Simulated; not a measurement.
# BaMn2Bi2: easy axis and its convergence

Spin–orbit coupling ties the moments of BaMn2Bi2 to the lattice. Along which direction, and how strongly?

Main program and level: unnamed code; LDA; plane-wave spin-polarised DFT, collinear, default PAW files, self-consistent single point.

Most raw output is cut from this account.

### 1. Starting point

Symmetry: I4/mmm, No. 139, tetragonal system. The conventional cell has a = 4.493 Å, b = 4.493 Å, c = 14.556 Å, α = 90.00°, β = 90.00°, γ = 90.00°. Nearest to Ba lie 8 Bi at 3.72 Å. Nearest to Mn lie 4 Bi at 2.82 Å. Bi has 4 Mn at 2.82 Å and 4 Ba at 3.72 Å nearest. Farther neighbours are not listed.

Coordinates:

```cif
data_structure
_symmetry_space_group_name_H-M 'P 1'
_symmetry_Int_Tables_number 1
_cell_length_a 7.9413
_cell_length_b 7.9413
_cell_length_c 7.9413
_cell_angle_alpha 147.138
_cell_angle_beta 147.138
_cell_angle_gamma 47.160
_cell_volume 146.90
loop_
_atom_site_label
_atom_site_type_symbol
_atom_site_fract_x
_atom_site_fract_y
_atom_site_fract_z
_atom_site_occupancy
Ba1 Ba 0.00000 0.00000 0.00000 1
Mn2 Mn 0.25000 0.75000 0.50000 1
Mn3 Mn 0.75000 0.25000 0.50000 1
Bi4 Bi 0.36679 0.36679 0.00000 1
Bi5 Bi 0.63321 0.63321 0.00000 1
```

### 2. The magnetic state

The anisotropy is taken about the antiferromagnetic state from the start «antiferro +−», the lowest with moments of 4 typed orders that finished; other orders were not tried. Wavevectors q are in fractions of the reciprocal vectors of the smallest cell of the crystal, not of the conventional one.

File input.yaml:

```yaml
crystal:
  lattice:
    - [-2.2462852742, 2.2462852742, 7.2781801451]
    - [2.2462852742, -2.2462852742, 7.2781801451]
    - [2.2462852742, 2.2462852742, -7.2781801451]
  atoms:
    - { symbol: Ba, position: [0.0, 0.0, 0.0] }
    - { symbol: Mn, position: [0.25, 0.75, 0.5], spin: 3.5 }
    - { symbol: Mn, position: [0.75, 0.25, 0.5], spin: -3.5 }
    - { symbol: Bi, position: [0.366788, 0.366788, 0.0] }
    - { symbol: Bi, position: [0.633212, 0.633212, 0.0] }
magnetization:
  spin_polarized: true
kpoints:
  mp_grid: { grid: [12, 12, 12] }
hamiltonian:
  xc: lda
scf:
  occupations: { method: fermi_dirac, width: 0.1 }
  lower_state_search: "off"
checkpoint:
  write: ground.run
  compress: false
  write_wavefunctions: false
  write_every: 100000
```

Launch:

```
$ dft run input.yaml --threads 4 --pin off --max-ram 8192MiB --backend cpu --events-out ev --progress --plain --runs-dir out
```

Wall time 93 s (4 threads of Arm Neoverse V1, shared host); peak memory 1.7 GiB; 6.1 min of CPU time.

Site moment by atom:

| atom | site moment (μB) |
| --- | --- |
| Ba1 | 0.00 |
| Mn2 | 3.78 |
| Mn3 | -3.78 |
| Bi4 | 0.00 |
| Bi5 | 0.00 |

### 3. Anisotropy on a 14×14×14 mesh

Without spin–orbit coupling the computed energy does not depend on the moments' direction. This run adds it in second variation and turns the moments along several directions.

input.yaml, the sections that differ from step 2:

```yaml
crystal:
  lattice:
    - [-2.2462852742, 2.2462852742, 7.2781801451]
    - [2.2462852742, -2.2462852742, 7.2781801451]
    - [2.2462852742, 2.2462852742, -7.2781801451]
  atoms:
    - { symbol: Ba, position: [0.0, 0.0, 0.0] }
    - { symbol: Mn, position: [0.25, 0.75, 0.5], spin: 3.8 }
    - { symbol: Mn, position: [0.75, 0.25, 0.5], spin: -3.8 }
    - { symbol: Bi, position: [0.366788, 0.366788, 0.0] }
    - { symbol: Bi, position: [0.633212, 0.633212, 0.0] }
output:
  eigenstates:
    nscf_kmesh: { grid: [14, 14, 14] }
    top_band: c70
    magnetocrystalline_anisotropy: {}
checkpoint:
  read: ground.run
# magnetization, kpoints, hamiltonian, scf: as in step 2
```

Run time: 6.7 min. Hardware: 4 threads; peak memory 3.2 GiB; 27 min of CPU time.

This step gave:

```yaml
free_energy: -37633.7719 eV
gap_by_band_count: 0.1232 eV
symmetry_operations: 8
final_state: antiferromagnetic
kernel_scale: 1.013
goldstone_residual: 0.01075
uniaxial_constants_k1_k2: 0.6890, 0.008520 meV
k1_k2_by_tetrahedra: 0.9327, 0.01256 meV
```

Force theorem, second variation; meV a cell from the first direction. Anisotropy, by row:

| x | y | z | energy (meV) | energy tetrahedra (meV) | beyond first order (meV) | spread (meV) | spread tetrahedra (meV) | on atom Ba1 (meV) | on atom Mn2 (meV) | on atom Mn3 (meV) | on atom Bi4 (meV) | on atom Bi5 (meV) |
| --- | --- | --- | --- | --- | --- | --- | --- | --- | --- | --- | --- | --- |
| 0 | 0 | 1 | 0 | 0 | 0.00292 | 0 | 0 | 0 | 0 | 0 | 0 | 0 |
| -0.7071 | 0.7071 | 0 | 0.6793 | 0.9217 | 0.006476 | 0.2574 | 0.2967 | -0.1622 | 0.1727 | 0.1727 | -0.04631 | -0.04631 |
| -1 | 0 | 0 | 0.7158 | 0.9688 | 0.003832 | 0.2507 | 0.3039 | -0.1624 | 0.1759 | 0.1759 | -0.01424 | -0.01424 |
| -0.5 | 0.5 | 0.7071 | 0.3421 | 0.4636 | 0.003768 | 0.1529 | 0.1742 | -0.08146 | 0.08596 | 0.08596 | -0.02083 | -0.02083 |

Energies count from the first direction. The columns «spread» are the scatter between sub-meshes. A cell here is the cell of the run, with 5 atoms. «Beyond first order» is the run's estimate of what its approximation leaves out. The last columns give the parts found on single atoms, which need not add up to the whole.

The directions spread over 0.716 meV a cell, the easiest of those tried, (0.00, 0.00, 1.00), lying 0° from the conventional c axis. The largest of the run's measures of uncertainty (scatter between sub-meshes where computed, gap between the sums, terms beyond first order) is 0.304 meV.

### 4. Anisotropy on a 18×18×18 mesh

Differences of this size are sensitive to the sampling, so the pass is repeated on another mesh.

input.yaml: that of step 3 with these lines changed.

```diff
@@ -22,3 +22,3 @@
   eigenstates:
-    nscf_kmesh: { grid: [14, 14, 14] }
+    nscf_kmesh: { grid: [18, 18, 18] }
     top_band: c70
```

Run time: 12 min. Hardware: 4 threads; peak memory 3.4 GiB; 48 min of CPU time.

Read from the output:

| Item | Value |
| --- | --- |
| free energy | -37633.7719 eV |
| gap by band count | 0.1232 eV |
| symmetry operations | 8 |
| final state | antiferromagnetic |
| kernel scale | 1.013 |
| Goldstone residual | 0.01074 |
| uniaxial constants K1, K2 | 0.6878, 0.009455 meV |
| K1, K2 by tetrahedra | 0.9007, 0.01124 meV |

Force theorem, second variation; meV a cell from the first direction. Anisotropy, by row:

| x | y | z | energy (meV) | energy tetrahedra (meV) | beyond first order (meV) | spread (meV) | spread tetrahedra (meV) | on atom Ba1 (meV) | on atom Mn2 (meV) | on atom Mn3 (meV) | on atom Bi4 (meV) | on atom Bi5 (meV) |
| --- | --- | --- | --- | --- | --- | --- | --- | --- | --- | --- | --- | --- |
| 0 | 0 | 1 | 0 | 0 | 0.002919 | 0 | 0 | 0 | 0 | 0 | 0 | 0 |
| -0.7071 | 0.7071 | 0 | 0.679 | 0.8884 | 0.006476 | 0.1223 | 0.1882 | -0.162 | 0.1728 | 0.1728 | -0.04621 | -0.04621 |
| -1 | 0 | 0 | 0.7155 | 0.9355 | 0.003832 | 0.1244 | 0.198 | -0.1622 | 0.176 | 0.176 | -0.01415 | -0.01414 |
| -0.5 | 0.5 | 0.7071 | 0.3417 | 0.4473 | 0.003767 | 0.07326 | 0.1079 | -0.08139 | 0.08596 | 0.08596 | -0.02091 | -0.02091 |

The directions spread over 0.716 meV a cell, the easiest of those tried, (0.00, 0.00, 1.00), lying 0° from the conventional c axis. The largest of the run's measures of uncertainty (scatter between sub-meshes where computed, gap between the sums, terms beyond first order) is 0.220 meV.

### 5. The meshes together

| mesh | range of energies (meV a cell) | easiest, from c (°) | time |
| --- | --- | --- | --- |
| 14×14×14 | 0.716 | 0 | 6.7 min |
| 18×18×18 | 0.716 | 0 | 12 min |

### 6. Results

```json
{"easiest direction tried": "(0.00, 0.00, 1.00)", "angle of the lowest from c": "0°", "spread of the directions' energies": "0.716 meV a cell"}
```

On the finest mesh the easiest of the directions tried lies 0° from the c axis, and turning to the hardest one tried costs 0.716 meV a cell of 5 atoms; the run's largest measure of uncertainty is 0.220 meV. Between the last two meshes the direction of the smeared sum stays and the size goes from 0.716 to 0.716 meV.

To bear in mind: The anisotropy comes from the force theorem. The anisotropy from dipole–dipole forces, which matters for large moments, is not included. The cell is a computed entry of a database, at its computed volume; whether it is the phase that this substance takes at low temperature was not checked, so the results belong to this structure alone. The program's own search for lower states was off in the run that this rests on.

[Logs and program files are shortened in this print: banners, set-up blocks, solver, clock and traceback lines can be left out without a mark of their own.]

[Logs are printed without paths, hosts, clocks, repeated set-up lines and the standing remarks that a program may print on its own settings, such as how far it seeks lower states.]

[Hosts, paths, dates, database ids (printed as entryN), source tags and the programs' standing remarks are cut or masked in the printed files.]

[Where a cell is said to come from a database of computed structures, the database is the Materials Project.]
